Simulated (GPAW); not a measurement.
**ZrSi (Cmcm): the Zr L₃ absorption edge**

Aim: the near-edge shape at the Zr L₃ edge of ZrSi (Cmcm), and what the core hole does to it.

Program: GPAW 26.7.0. Level of theory: X-ray absorption from dipole matrix elements to empty bands, plane-wave PAW LDA. Results are calculated unless marked as measured.

Report form: the programs' logs are mostly left out.

## 1. Set-up

It takes space group Cmcm (No. 63, orthorhombic). Conventional cell: a = 3.764 Å, b = 9.917 Å, c = 3.748 Å, α = 90.00°, β = 90.00°, γ = 90.00°. Zr has 7 Si at 2.74 to 2.91 Å nearest. Nearest to Si lie 2 Si at 2.43 Å and 7 Zr at 2.74 to 2.91 Å. Farther neighbours are not listed.

As a file:

```cif
data_structure
_symmetry_space_group_name_H-M 'P 1'
_symmetry_Int_Tables_number 1
_cell_length_a 5.3036
_cell_length_b 5.3036
_cell_length_c 3.7480
_cell_angle_alpha 90.000
_cell_angle_beta 90.000
_cell_angle_gamma 138.431
_cell_volume 69.95
loop_
_atom_site_label
_atom_site_type_symbol
_atom_site_fract_x
_atom_site_fract_y
_atom_site_fract_z
_atom_site_occupancy
Zr1 Zr 0.64560 0.35440 0.25000 1
Zr2 Zr 0.35440 0.64560 0.75000 1
Si3 Si 0.92240 0.07760 0.25000 1
Si4 Si 0.07760 0.92240 0.75000 1
```

## 2. Ground state of the crystal

The ground state comes first: it tells whether the system has a gap, which decides how the excited electron is treated.

Input file scf.py:

```python
import numpy as np
from ase import Atoms
from ase.parallel import parprint, paropen
from gpaw import GPAW, PW, FermiDirac, Mixer, MixerDif, setup_paths
from gpaw.test import gen
setup_paths.insert(0, '.')
gen('Zr', name='nch2p', xcname='LDA', corehole=(2, 1, 0), write_xml=True)
from gpaw.mpi import world
world.barrier()

atoms = Atoms('Zr2Si2',
    cell=[[1.882, -4.9585, 0],
     [1.882, 4.9585, 0],
     [0, 0, 3.748]],
    scaled_positions=[[0.6456, 0.3544, 0.25],
     [0.3544, 0.6456, 0.75],
     [0.9224, 0.0776, 0.25],
     [0.0776, 0.9224, 0.75]],
    pbc=True)
atoms.calc = calc = GPAW(legacy_gpaw=True, mode=PW(430, force_complex_dtype=True), xc='LDA', setups={0: 'nch2p'},
    kpts={'size': (7, 7, 7), 'gamma': True}, occupations=FermiDirac(0.05),
    charge=0, mixer=Mixer(0.1, 5, 50), maxiter=150,
    convergence={'density': 0.0001, 'eigenstates': 1e-6}, txt='scf.txt')
energy = atoms.get_potential_energy() + calc.get_reference_energy()
ef = calc.get_fermi_level()
out = dict(energy=energy, fermi=ef, forces=atoms.get_forces().tolist())
parprint(f'all-electron energy {energy:.4f} eV, Fermi level {ef:.4f} eV')
ev = np.array([[calc.get_eigenvalues(k, s) for k in range(len(calc.get_ibz_k_points()))] for s in range(calc.get_number_of_spins())])
out['homo'], out['lumo'], out['counts'] = ev[ev < ef].max(), ev[ev > ef].min(), sorted(set((ev < ef).sum((0, 2)).tolist()))
out['filled'] = (ev[:, 0] < ef).sum(1).tolist()
import json
with paropen('out.json', 'w') as f:
    json.dump(out, f)
```

Run with:

```sh
$ OMP_NUM_THREADS=1 mpirun -n 4 gpaw python scf.py
```

It took 17 s on 4 MPI ranks of Intel Xeon 6975P-C (Granite Rapids), shared host; peak memory 0.21 GiB; 67 s of CPU time.

The mesh shows no gap, so the system is treated as a metal and the core electron is put at the Fermi level (neutral cell).

## 3. Spectrum without a core hole, Zr atom 1

This cheap baseline ignores the attraction of the hole: it shows the absorber's empty states as they are in the ground state. The data set with a hole of occupation 0 only carries the core orbital.

The absorber has 5 Si at 2.74 Å and 2 Si at 2.91 Å (7-fold, site symmetry m2m).

Input file xas.py:

```python
import numpy as np
from ase import Atoms
from ase.parallel import parprint, paropen
from gpaw import GPAW, PW, FermiDirac, Mixer, MixerDif, setup_paths
from gpaw.test import gen
setup_paths.insert(0, '.')
gen('Zr', name='nch2p', xcname='LDA', corehole=(2, 1, 0), write_xml=True)
from gpaw.mpi import world
world.barrier()

atoms = Atoms('Zr2Si2',
    cell=[[1.882, -4.9585, 0],
     [1.882, 4.9585, 0],
     [0, 0, 3.748]],
    scaled_positions=[[0.6456, 0.3544, 0.25],
     [0.3544, 0.6456, 0.75],
     [0.9224, 0.0776, 0.25],
     [0.0776, 0.9224, 0.75]],
    pbc=True)
atoms.calc = calc = GPAW(legacy_gpaw=True, mode=PW(430, force_complex_dtype=True), xc='LDA', setups={0: 'nch2p'},
    kpts={'size': (10, 10, 9), 'gamma': True}, occupations=FermiDirac(0.1),
    charge=0, mixer=Mixer(0.1, 5, 50), maxiter=150,
    convergence={'density': 0.0001, 'eigenstates': 1e-6}, txt='scf.txt')
energy = atoms.get_potential_energy() + calc.get_reference_energy()
ef = calc.get_fermi_level()
out = dict(energy=energy, fermi=ef, forces=atoms.get_forces().tolist())
parprint(f'all-electron energy {energy:.4f} eV, Fermi level {ef:.4f} eV')
ev = np.array([[calc.get_eigenvalues(k, s) for k in range(len(calc.get_ibz_k_points()))] for s in range(calc.get_number_of_spins())])
out['homo'], out['lumo'], out['counts'] = ev[ev < ef].max(), ev[ev > ef].min(), sorted(set((ev < ef).sum((0, 2)).tolist()))
out['filled'] = (ev[:, 0] < ef).sum(1).tolist()

from ase.units import Ha
from gpaw.xas import dipole_matrix_elements
nb = int(calc.get_number_of_electrons() / 2) + 55
top, nb = nb, nb + 8 + nb // 12
nscf = calc.fixed_density(kpts={'size': (5, 5, 5), 'gamma': True}, nbands=nb,
    convergence={'bands': top, 'eigenstates': 5e-3}, maxiter=60, txt='nscf.txt')
cell = atoms.cell.array
ops = [cell.T @ U.T @ np.linalg.inv(cell.T) for U in nscf.wfs.kd.symmetry.op_scc]
E = np.arange(-25, 34, 0.1)
fwhm = np.interp(E, [4, 25], [1.57, 3.5])
Y, X, zero, highest = 0, 0, 1e9, 1e9
for spin in range(nscf.get_number_of_spins()):
    wfs = nscf.wfs
    mine = wfs.bd.get_slice()  # this rank's bands
    A = dipole_matrix_elements(wfs.setups[0])
    eps = np.zeros((wfs.kd.nibzkpts, nb))
    d = np.zeros((3, A.shape[1], wfs.kd.nibzkpts, nb), complex)
    for kpt in wfs.kpt_u:
        if kpt.s == spin and 0 in kpt.P_ani:
            eps[kpt.k, mine] = kpt.eps_n * Ha
            d[:, :, kpt.k, mine] = (kpt.weight * wfs.nspins / 2) ** 0.5 * np.inner(A, kpt.P_ani[0])
    world.sum(eps)
    world.sum(d)
    T = np.einsum('amkn,bmkn->abkn', d, d.conj()).real
    T = sum(np.einsum('ai,ijkn,bj->abkn', R, T, R) for R in ops) / len(ops)
    empty = eps > ef
    zero, highest = min(zero, eps[empty].min()), min(highest, eps[:, top - 1].min())
    lines = [(eps, T, empty)] if spin == 0 else lines + [(eps, T, empty)]
for eps, T, empty in lines:
    f = np.einsum('aakn->akn', T).reshape(3, -1)
    x = eps.ravel() - zero
    w = np.interp(x, E, fwhm) / 2.35482
    g = np.exp(-0.5 * ((E[:, None] - x) / w) ** 2) / (w * (2 * np.pi) ** 0.5)
    Y = Y + (f * empty.ravel()) @ g.T
    X = X + (f * ~empty.ravel()) @ g.T
out.update(E=E.round(2).tolist(), xas=Y.tolist(), xes=X.tolist(), zero=zero, valid=highest - zero, nk=len(eps), nb=nb)
for i in range(0, len(E), 10):
    parprint(f'{E[i]:7.2f}', *(f'{v:10.3e}' for v in Y[:, i]))
import json
with paropen('out.json', 'w') as f:
    json.dump(out, f)
```

Run with:

```sh
$ OMP_NUM_THREADS=1 mpirun -n 4 gpaw python xas.py
```

Elapsed: 44 s, on 4 MPI ranks; peak memory 0.32 GiB; 2.9 min of CPU time.

The Zr L₃ spectrum, Zr atom 1, no core hole (energy from the lowest empty level; intensity scaled to a mean of 1 over the first 20 eV; polarised curves are means over the symmetry-equivalent atoms):

| E (eV) | isotropic | ε ∥ x | ε ∥ y | ε ∥ z |
| --- | --- | --- | --- | --- |
| -2.00 | 0.00 | 0.00 | 0.00 | 0.00 |
| -1.25 | 0.02 | 0.03 | 0.02 | 0.02 |
| -0.50 | 0.20 | 0.20 | 0.20 | 0.19 |
| 0.25 | 0.63 | 0.61 | 0.67 | 0.60 |
| 1.00 | 1.12 | 1.05 | 1.24 | 1.06 |
| 1.75 | 1.68 | 1.62 | 1.77 | 1.65 |
| 2.50 | 2.27 | 2.31 | 2.10 | 2.39 |
| 3.25 | 2.26 | 2.36 | 1.97 | 2.45 |
| 4.00 | 1.95 | 2.02 | 1.87 | 1.96 |
| 4.75 | 1.79 | 1.85 | 1.86 | 1.67 |
| 5.50 | 1.60 | 1.61 | 1.67 | 1.53 |
| 6.25 | 1.30 | 1.24 | 1.31 | 1.35 |
| 7.00 | 1.08 | 1.02 | 1.07 | 1.15 |
| 7.75 | 0.92 | 0.88 | 0.96 | 0.92 |
| 8.50 | 0.85 | 0.83 | 0.94 | 0.79 |
| 9.25 | 0.82 | 0.82 | 0.91 | 0.73 |
| 10.00 | 0.76 | 0.77 | 0.81 | 0.69 |
| 10.75 | 0.69 | 0.71 | 0.69 | 0.68 |
| 11.50 | 0.66 | 0.68 | 0.62 | 0.67 |
| 12.25 | 0.64 | 0.67 | 0.58 | 0.67 |
| 13.00 | 0.63 | 0.65 | 0.56 | 0.68 |
| 13.75 | 0.63 | 0.64 | 0.56 | 0.68 |
| 14.50 | 0.62 | 0.62 | 0.57 | 0.66 |
| 15.25 | 0.59 | 0.58 | 0.58 | 0.61 |
| 16.00 | 0.55 | 0.54 | 0.57 | 0.55 |
| 16.75 | 0.52 | 0.50 | 0.54 | 0.51 |
| 17.50 | 0.50 | 0.48 | 0.53 | 0.50 |
| 18.25 | 0.52 | 0.50 | 0.54 | 0.51 |
| 19.00 | 0.55 | 0.53 | 0.58 | 0.55 |
| 19.75 | 0.59 | 0.57 | 0.60 | 0.60 |
| 20.50 | 0.60 | 0.59 | 0.60 | 0.61 |
| 21.25 | 0.58 | 0.58 | 0.58 | 0.59 |
| 22.00 | 0.54 | 0.54 | 0.54 | 0.53 |
| 22.75 | 0.50 | 0.51 | 0.51 | 0.48 |
| 23.50 | 0.47 | 0.48 | 0.49 | 0.44 |
| 24.25 | 0.45 | 0.46 | 0.47 | 0.42 |
| 25.00 | 0.44 | 0.44 | 0.45 | 0.42 |
| 25.75 | 0.44 | 0.44 | 0.44 | 0.43 |
| 26.50 | 0.44 | 0.44 | 0.42 | 0.44 |
| 27.25 | 0.44 | 0.44 | 0.42 | 0.45 |
| 28.00 | 0.45 | 0.45 | 0.43 | 0.45 |
| 28.75 | 0.46 | 0.46 | 0.45 | 0.46 |
| 29.50 | 0.47 | 0.47 | 0.47 | 0.47 |
| 30.25 | 0.49 | 0.49 | 0.49 | 0.49 |
| 31.00 | 0.52 | 0.51 | 0.52 | 0.52 |
| 31.75 | 0.54 | 0.54 | 0.55 | 0.55 |

Main maxima below 30 eV (height): 2.8 eV (2.35) and 20.4 eV (0.60). At an L edge the dipole rule selects empty d (and weakly s) states on the absorber, and the strong line at the onset measures the empty part of its d band.

The same matrix elements for filled bands give the Zr L₃ emission of Zr atom 1 (ground-state approximation; energy from the lowest empty level, largest value 1):

| E (eV) | emission |
| --- | --- |
| -24.00 | 0.00 |
| -23.25 | 0.00 |
| -22.50 | 0.00 |
| -21.75 | 0.00 |
| -21.00 | 0.00 |
| -20.25 | 0.00 |
| -19.50 | 0.00 |
| -18.75 | 0.00 |
| -18.00 | 0.00 |
| -17.25 | 0.00 |
| -16.50 | 0.00 |
| -15.75 | 0.00 |
| -15.00 | 0.00 |
| -14.25 | 0.00 |
| -13.50 | 0.00 |
| -12.75 | 0.00 |
| -12.00 | 0.00 |
| -11.25 | 0.01 |
| -10.50 | 0.02 |
| -9.75 | 0.02 |
| -9.00 | 0.02 |
| -8.25 | 0.03 |
| -7.50 | 0.04 |
| -6.75 | 0.05 |
| -6.00 | 0.05 |
| -5.25 | 0.09 |
| -4.50 | 0.20 |
| -3.75 | 0.36 |
| -3.00 | 0.58 |
| -2.25 | 0.80 |
| -1.50 | 0.98 |
| -0.75 | 0.87 |
| 0.00 | 0.41 |
| 0.75 | 0.08 |
| 1.50 | 0.01 |
| 2.25 | 0.00 |
| 3.00 | 0.00 |

Emission maxima: -1.2 eV (1.00).

## 4. Reference energy of the supercell

The photon energy needs a difference of total energies, so the cell and mesh of the coming hole run are first run without a hole.

scf.py, as its differences from that of step 2:

```diff
@@ -10,13 +10,25 @@
 
-atoms = Atoms('Zr2Si2',
-    cell=[[1.882, -4.9585, 0],
-     [1.882, 4.9585, 0],
-     [0, 0, 3.748]],
-    scaled_positions=[[0.6456, 0.3544, 0.25],
-     [0.3544, 0.6456, 0.75],
-     [0.9224, 0.0776, 0.25],
-     [0.0776, 0.9224, 0.75]],
+atoms = Atoms('Zr8Si8',
+    cell=[[1.882, 4.9585, -3.748],
+     [1.882, -4.9585, -3.748],
+     [-7.528, 0, 0]],
+    scaled_positions=[[0.7294, 0.0206, 0.6875],
+     [0.2294, 0.5206, 0.9375],
+     [0.7294, 0.0206, 0.1875],
+     [0.2294, 0.5206, 0.4375],
+     [0.7706, 0.4794, 0.5625],
+     [0.2706, 0.9794, 0.8125],
+     [0.7706, 0.4794, 0.0625],
+     [0.2706, 0.9794, 0.3125],
+     [0.4526, 0.2974, 0.6875],
+     [0.9526, 0.7974, 0.9375],
+     [0.4526, 0.2974, 0.1875],
+     [0.9526, 0.7974, 0.4375],
+     [0.0474, 0.2026, 0.5625],
+     [0.5474, 0.7026, 0.8125],
+     [0.0474, 0.2026, 0.0625],
+     [0.5474, 0.7026, 0.3125]],
     pbc=True)
 atoms.calc = calc = GPAW(legacy_gpaw=True, mode=PW(430, force_complex_dtype=True), xc='LDA', setups={0: 'nch2p'},
-    kpts={'size': (7, 7, 7), 'gamma': True}, occupations=FermiDirac(0.05),
+    kpts={'size': (3, 3, 3), 'gamma': True}, occupations=FermiDirac(0.1),
     charge=0, mixer=Mixer(0.1, 5, 50), maxiter=150,
```

Run with:

```sh
$ OMP_NUM_THREADS=1 mpirun -n 4 gpaw python scf.py
```

Run time: 40 s. Hardware: 4 MPI ranks; peak memory 0.35 GiB.

Reference energy: -845291.388 eV with the cores included.

## 5. Spectrum with XCH, Zr atom 1

The holes are 6.5 Å apart. In GPAW the data set carries the hole's charge, so charge=0 means a charged cell and charge=-1 a neutral one. The excited electron is kept in the cell, where it fills the lowest empty states and screens the hole. After the field has converged, empty bands are computed with the density fixed and the dipole matrix elements are summed.

xas.py, as its differences from that of step 3:

```diff
@@ -6,3 +6,3 @@
 setup_paths.insert(0, '.')
-gen('Zr', name='nch2p', xcname='LDA', corehole=(2, 1, 0), write_xml=True)
+gen('Zr', name='fch2p', xcname='LDA', corehole=(2, 1, 1), write_xml=True)
 from gpaw.mpi import world
@@ -10,14 +10,26 @@
 
-atoms = Atoms('Zr2Si2',
-    cell=[[1.882, -4.9585, 0],
-     [1.882, 4.9585, 0],
-     [0, 0, 3.748]],
-    scaled_positions=[[0.6456, 0.3544, 0.25],
-     [0.3544, 0.6456, 0.75],
-     [0.9224, 0.0776, 0.25],
-     [0.0776, 0.9224, 0.75]],
+atoms = Atoms('Zr8Si8',
+    cell=[[1.882, 4.9585, -3.748],
+     [1.882, -4.9585, -3.748],
+     [-7.528, 0, 0]],
+    scaled_positions=[[0.7294, 0.0206, 0.6875],
+     [0.2294, 0.5206, 0.9375],
+     [0.7294, 0.0206, 0.1875],
+     [0.2294, 0.5206, 0.4375],
+     [0.7706, 0.4794, 0.5625],
+     [0.2706, 0.9794, 0.8125],
+     [0.7706, 0.4794, 0.0625],
+     [0.2706, 0.9794, 0.3125],
+     [0.4526, 0.2974, 0.6875],
+     [0.9526, 0.7974, 0.9375],
+     [0.4526, 0.2974, 0.1875],
+     [0.9526, 0.7974, 0.4375],
+     [0.0474, 0.2026, 0.5625],
+     [0.5474, 0.7026, 0.8125],
+     [0.0474, 0.2026, 0.0625],
+     [0.5474, 0.7026, 0.3125]],
     pbc=True)
-atoms.calc = calc = GPAW(legacy_gpaw=True, mode=PW(430, force_complex_dtype=True), xc='LDA', setups={0: 'nch2p'},
-    kpts={'size': (10, 10, 9), 'gamma': True}, occupations=FermiDirac(0.1),
-    charge=0, mixer=Mixer(0.1, 5, 50), maxiter=150,
+atoms.calc = calc = GPAW(legacy_gpaw=True, mode=PW(430, force_complex_dtype=True), xc='LDA', setups={0: 'fch2p'},
+    kpts={'size': (3, 3, 3), 'gamma': True}, occupations=FermiDirac(0.1),
+    charge=-1, mixer=Mixer(0.1, 5, 50), maxiter=150,
     convergence={'density': 0.0001, 'eigenstates': 1e-6}, txt='scf.txt')
@@ -33,5 +45,5 @@
 from gpaw.xas import dipole_matrix_elements
-nb = int(calc.get_number_of_electrons() / 2) + 55
+nb = int(calc.get_number_of_electrons() / 2) + 209
 top, nb = nb, nb + 8 + nb // 12
-nscf = calc.fixed_density(kpts={'size': (5, 5, 5), 'gamma': True}, nbands=nb,
+nscf = calc.fixed_density(kpts={'size': (3, 3, 3), 'gamma': True}, nbands=nb,
     convergence={'bands': top, 'eigenstates': 5e-3}, maxiter=60, txt='nscf.txt')
@@ -39,3 +51,3 @@
 ops = [cell.T @ U.T @ np.linalg.inv(cell.T) for U in nscf.wfs.kd.symmetry.op_scc]
-E = np.arange(-25, 34, 0.1)
+E = np.arange(-6, 34, 0.1)
 fwhm = np.interp(E, [4, 25], [1.57, 3.5])
```

Run with:

```sh
$ OMP_NUM_THREADS=1 mpirun -n 4 gpaw python xas.py
```

The job ended after 1.9 min (4 MPI ranks; peak memory 0.58 GiB).

The Zr L₃ spectrum, Zr atom 1, excited-electron core hole (neutral cell) (energy from the lowest empty level; intensity scaled to a mean of 1 over the first 20 eV; polarised curves are means over the symmetry-equivalent atoms):

| E (eV) | isotropic | ε ∥ x | ε ∥ y | ε ∥ z |
| --- | --- | --- | --- | --- |
| -2.0 | 0.00 | 0.00 | 0.00 | 0.00 |
| -1.5 | 0.03 | 0.03 | 0.03 | 0.03 |
| -1.0 | 0.15 | 0.14 | 0.16 | 0.14 |
| -0.5 | 0.52 | 0.49 | 0.55 | 0.51 |
| 0.0 | 1.17 | 1.10 | 1.23 | 1.17 |
| 0.5 | 1.94 | 1.84 | 2.00 | 1.97 |
| 1.0 | 2.60 | 2.56 | 2.59 | 2.65 |
| 1.5 | 3.00 | 3.09 | 2.85 | 3.06 |
| 2.0 | 3.03 | 3.14 | 2.81 | 3.13 |
| 2.5 | 2.61 | 2.63 | 2.45 | 2.74 |
| 3.0 | 2.06 | 2.05 | 1.99 | 2.14 |
| 3.5 | 1.74 | 1.78 | 1.73 | 1.70 |
| 4.0 | 1.62 | 1.70 | 1.65 | 1.51 |
| 4.5 | 1.49 | 1.55 | 1.54 | 1.38 |
| 5.0 | 1.29 | 1.29 | 1.36 | 1.23 |
| 5.5 | 1.11 | 1.06 | 1.15 | 1.11 |
| 6.0 | 0.96 | 0.91 | 0.96 | 1.02 |
| 6.5 | 0.86 | 0.81 | 0.84 | 0.93 |
| 7.0 | 0.78 | 0.74 | 0.77 | 0.82 |
| 7.5 | 0.72 | 0.69 | 0.76 | 0.70 |
| 8.0 | 0.68 | 0.66 | 0.76 | 0.62 |
| 8.5 | 0.67 | 0.67 | 0.76 | 0.58 |
| 9.0 | 0.66 | 0.67 | 0.73 | 0.58 |
| 9.5 | 0.64 | 0.67 | 0.67 | 0.59 |
| 10.0 | 0.60 | 0.63 | 0.61 | 0.58 |
| 10.5 | 0.56 | 0.58 | 0.55 | 0.56 |
| 11.0 | 0.53 | 0.54 | 0.52 | 0.55 |
| 11.5 | 0.54 | 0.55 | 0.50 | 0.56 |
| 12.0 | 0.55 | 0.57 | 0.49 | 0.59 |
| 12.5 | 0.57 | 0.60 | 0.49 | 0.62 |
| 13.0 | 0.57 | 0.61 | 0.49 | 0.63 |
| 13.5 | 0.57 | 0.59 | 0.50 | 0.62 |
| 14.0 | 0.55 | 0.56 | 0.51 | 0.59 |
| 14.5 | 0.54 | 0.53 | 0.52 | 0.56 |
| 15.0 | 0.52 | 0.50 | 0.52 | 0.53 |
| 15.5 | 0.49 | 0.47 | 0.51 | 0.49 |
| 16.0 | 0.47 | 0.45 | 0.50 | 0.46 |
| 16.5 | 0.46 | 0.44 | 0.49 | 0.45 |
| 17.0 | 0.46 | 0.44 | 0.49 | 0.46 |
| 17.5 | 0.48 | 0.45 | 0.51 | 0.47 |
| 18.0 | 0.50 | 0.47 | 0.52 | 0.50 |
| 18.5 | 0.52 | 0.50 | 0.54 | 0.52 |
| 19.0 | 0.54 | 0.52 | 0.55 | 0.54 |
| 19.5 | 0.55 | 0.54 | 0.55 | 0.56 |
| 20.0 | 0.55 | 0.54 | 0.55 | 0.56 |
| 20.5 | 0.54 | 0.54 | 0.54 | 0.55 |
| 21.0 | 0.53 | 0.53 | 0.52 | 0.52 |
| 21.5 | 0.50 | 0.51 | 0.51 | 0.49 |
| 22.0 | 0.48 | 0.49 | 0.49 | 0.46 |
| 22.5 | 0.47 | 0.48 | 0.48 | 0.44 |
| 23.0 | 0.45 | 0.46 | 0.47 | 0.42 |
| 23.5 | 0.44 | 0.45 | 0.46 | 0.41 |
| 24.0 | 0.43 | 0.44 | 0.45 | 0.41 |
| 24.5 | 0.43 | 0.44 | 0.43 | 0.41 |
| 25.0 | 0.43 | 0.43 | 0.42 | 0.42 |
| 25.5 | 0.42 | 0.43 | 0.41 | 0.43 |
| 26.0 | 0.42 | 0.43 | 0.41 | 0.43 |
| 26.5 | 0.43 | 0.43 | 0.41 | 0.44 |
| 27.0 | 0.43 | 0.43 | 0.41 | 0.44 |
| 27.5 | 0.43 | 0.43 | 0.42 | 0.44 |
| 28.0 | 0.44 | 0.44 | 0.43 | 0.44 |
| 28.5 | 0.45 | 0.45 | 0.45 | 0.45 |
| 29.0 | 0.46 | 0.46 | 0.47 | 0.46 |
| 29.5 | 0.48 | 0.48 | 0.48 | 0.47 |
| 30.0 | 0.50 | 0.50 | 0.50 | 0.49 |
| 30.5 | 0.52 | 0.52 | 0.52 | 0.51 |
| 31.0 | 0.54 | 0.54 | 0.55 | 0.54 |
| 31.5 | 0.56 | 0.55 | 0.57 | 0.56 |
| 32.0 | 0.58 | 0.57 | 0.59 | 0.59 |

Main maxima below 30 eV (height): 1.8 eV (3.08) and 19.8 eV (0.55). 

## 6. Cell without a hole, the energy reference

The cell and mesh change for the next run, so it gets a reference energy of its own.

Input file scf.py:

```python
import numpy as np
from ase import Atoms
from ase.parallel import parprint, paropen
from gpaw import GPAW, PW, FermiDirac, Mixer, MixerDif, setup_paths
from gpaw.test import gen
setup_paths.insert(0, '.')
gen('Zr', name='nch2p', xcname='LDA', corehole=(2, 1, 0), write_xml=True)
from gpaw.mpi import world
world.barrier()

atoms = Atoms('Zr2Si2',
    cell=[[0, 0, -3.748],
     [-3.764, 0, 0],
     [-1.882, 4.9585, 0]],
    scaled_positions=[[0.75, 0.6456, 0.7088],
     [0.25, 0.3544, 0.2912],
     [0.75, 0.9224, 0.1552],
     [0.25, 0.0776, 0.8448]],
    pbc=True)
atoms.calc = calc = GPAW(legacy_gpaw=True, mode=PW(430, force_complex_dtype=True), xc='LDA', setups={0: 'nch2p'},
    kpts={'size': (5, 5, 5), 'gamma': True}, occupations=FermiDirac(0.1),
    charge=0, mixer=Mixer(0.1, 5, 50), maxiter=150,
    convergence={'density': 0.0001, 'eigenstates': 1e-6}, txt='scf.txt')
energy = atoms.get_potential_energy() + calc.get_reference_energy()
ef = calc.get_fermi_level()
out = dict(energy=energy, fermi=ef, forces=atoms.get_forces().tolist())
parprint(f'all-electron energy {energy:.4f} eV, Fermi level {ef:.4f} eV')
ev = np.array([[calc.get_eigenvalues(k, s) for k in range(len(calc.get_ibz_k_points()))] for s in range(calc.get_number_of_spins())])
out['homo'], out['lumo'], out['counts'] = ev[ev < ef].max(), ev[ev > ef].min(), sorted(set((ev < ef).sum((0, 2)).tolist()))
out['filled'] = (ev[:, 0] < ef).sum(1).tolist()
import json
with paropen('out.json', 'w') as f:
    json.dump(out, f)
```

Run with:

```sh
$ OMP_NUM_THREADS=1 mpirun -n 4 gpaw python scf.py
```

The job ended after 9.2 s (4 MPI ranks; peak memory 0.2 GiB; 36 s of CPU time).

[end of part 1 of 2]

[Logs are printed without paths, hosts, clocks, repeated set-up lines and the standing remarks that a program may print on its own settings, such as how far it seeks lower states.]

[Hosts, paths, dates, database ids (printed as entryN), source tags and the programs' standing remarks are cut or masked in the printed files.]

[Lists of maxima count a maximum above −3 eV only where it reaches 4 % of the highest in the window and stands out from its surroundings by 2 % of it (1.5 % where it reaches 55 %); shoulders and weaker maxima are passed over, and of the rest the first, up to two pre-edge ones and the few strongest are named.]
